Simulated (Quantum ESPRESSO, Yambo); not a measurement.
Two runs on SiC (Moissanite).

```xyz
4
Lattice="3.0760 0.0000 0.0000 -1.5380 2.6639 0.0000 0.0000 0.0000 5.0480" Properties=species:S:1:pos:R:3 pbc="T T T"
Si    0.0000    1.7759    0.0230
Si    1.5380    0.8880    2.5470
C     0.0000    1.7759    1.9205
C     1.5380    0.8880    4.4445
```

Geometry: measured (diffraction); atoms relaxed with PBE. The runs that relaxed it are not among those shown.

The first (Yambo, G0W0 on PBE, norm-conserving files, 3×3×4 mesh, 207 bands, screening to 231.3 eV, Godby-Needs plasmon pole) moved the gap on the mesh from 2.28 eV to 3.01 eV.

What gap does the second give (Yambo, one-shot COHSEX on PBE, norm-conserving files, 3×3×4 mesh, 207 bands, screening to 231.3 eV, static)?

4.29 eV, that is +1.27 eV from the first. The static limit lacks the factor Z and usually overshoots.

In the one-shot COHSEX run levels were corrected at 3 k points alone, so a gap called «on the mesh» is the least over those, and an edge elsewhere would be missed.

The 3×3×4 mesh is coarse for this cell, which bears on the long-range parts of exchange and screening.

Wall times in the study that this comes from, which may hold more runs than are used here (PBE, SiC, 4 atoms, cutoff 74 Ry), all on 4 MPI ranks of Arm Neoverse V1, shared host:

| program | run | k-mesh | bands | wall time |
| --- | --- | --- | --- | --- |
| Quantum ESPRESSO's pw.x | SCF | 6×6×4 | – | 4.3 s |
| Quantum ESPRESSO's pw.x | states at fixed density | 3×3×4 | 496 | 84 s |

Each time is that of one step. Some steps read the files of earlier runs, which need not all be listed here.

[Paths, hosts, dates, memory and timing lines, banners, echoed tables and standing remarks are left out of the program output.]

[Logs are printed without paths, hosts, clocks, repeated set-up lines and the standing remarks that a program may print on its own settings, such as how far it seeks lower states.]

[Runs of the session that timed out or met a known fault of the program may be left out.]

[Hosts, paths, dates, database ids (printed as entryN), source tags and the programs' standing remarks are cut or masked in the printed files.]

[This study's Quantum ESPRESSO runs used version 7.5.]
